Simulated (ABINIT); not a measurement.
Ca2Pb (Fm-3m), treated twice.

```xyz
3
Lattice="0.0000 3.8016 3.8016 3.8016 0.0000 3.8016 3.8016 3.8016 0.0000" Properties=species:S:1:pos:R:3 pbc="T T T"
Ca    5.7024    5.7024    5.7024
Ca    1.9008    1.9008    1.9008
Pb    0.0000    0.0000    0.0000
```

The cell and positions are those that the Materials Project relaxed with its own functionals (PBE, PBE+U or r2SCAN), kept fixed. Spin-orbit coupling is left out unless a run names it.

The first (ABINIT, G0W0 on LDA, norm-conserving files, 2×2×2 mesh, 99 bands, screening to 122.5 eV, Godby-Needs plasmon pole) moved the gap on the mesh from 0.67 eV to 1.22 eV.

Q: What gap does the second give (ABINIT, G0W0 on LDA, norm-conserving files, 2×2×2 mesh, 99 bands, screening to 122.5 eV, Hybertsen-Louie plasmon pole)?

1.12 eV, that is −0.10 eV from the first. These two treatments agree here; that need not hold for other pole counts or grids.

The 2×2×2 mesh is coarse for this cell, which bears on the long-range parts of exchange and screening.

Where an edge is built on 6p states of lead, bismuth or thallium, scalar-relativistic gaps usually stand too wide, by a few tenths to over one eV.

Measured cost of this study's runs, whether or not they are used above (ABINIT, LDA, Ca2Pb, 3 atoms, k-mesh 2×2×2, cutoff 30 Ha), all on 1 thread of Arm Neoverse V1, shared host:

| run | bands | screening cutoff | frequencies | runs | wall time |
| --- | --- | --- | --- | --- | --- |
| states at fixed density | 107 | – | – | 1 | 75 s |
| screening | 99 | 4.5 Ha | plasmon pole | 1 | 25 s |
| G0W0 self-energy | 99 | 4.5 Ha | plasmon pole | 2 | 33 s each |

Each time is that of one step. Some steps read the files of earlier runs, which need not all be listed here.

[Paths, hosts, dates, memory and timing lines, banners, echoed tables and standing remarks are left out of the program output.]

[Logs are printed without paths, hosts, clocks, repeated set-up lines and the standing remarks that a program may print on its own settings, such as how far it seeks lower states.]

[Runs of the session that timed out or met a known fault of the program may be left out.]

[Hosts, paths, dates, database ids (printed as entryN), source tags and the programs' standing remarks are cut or masked in the printed files.]

[G0W0 gaps are taken among the corrected bands and points alone; a level outside them can change the order at an edge.]

[Where the unnamed code stands beside ABINIT at settings called matched, ABINIT's density can come from a denser mesh and the files from another edition; pairs whose starting gaps differed by over 0.03 eV were left out, so agreement reads better than it is.]
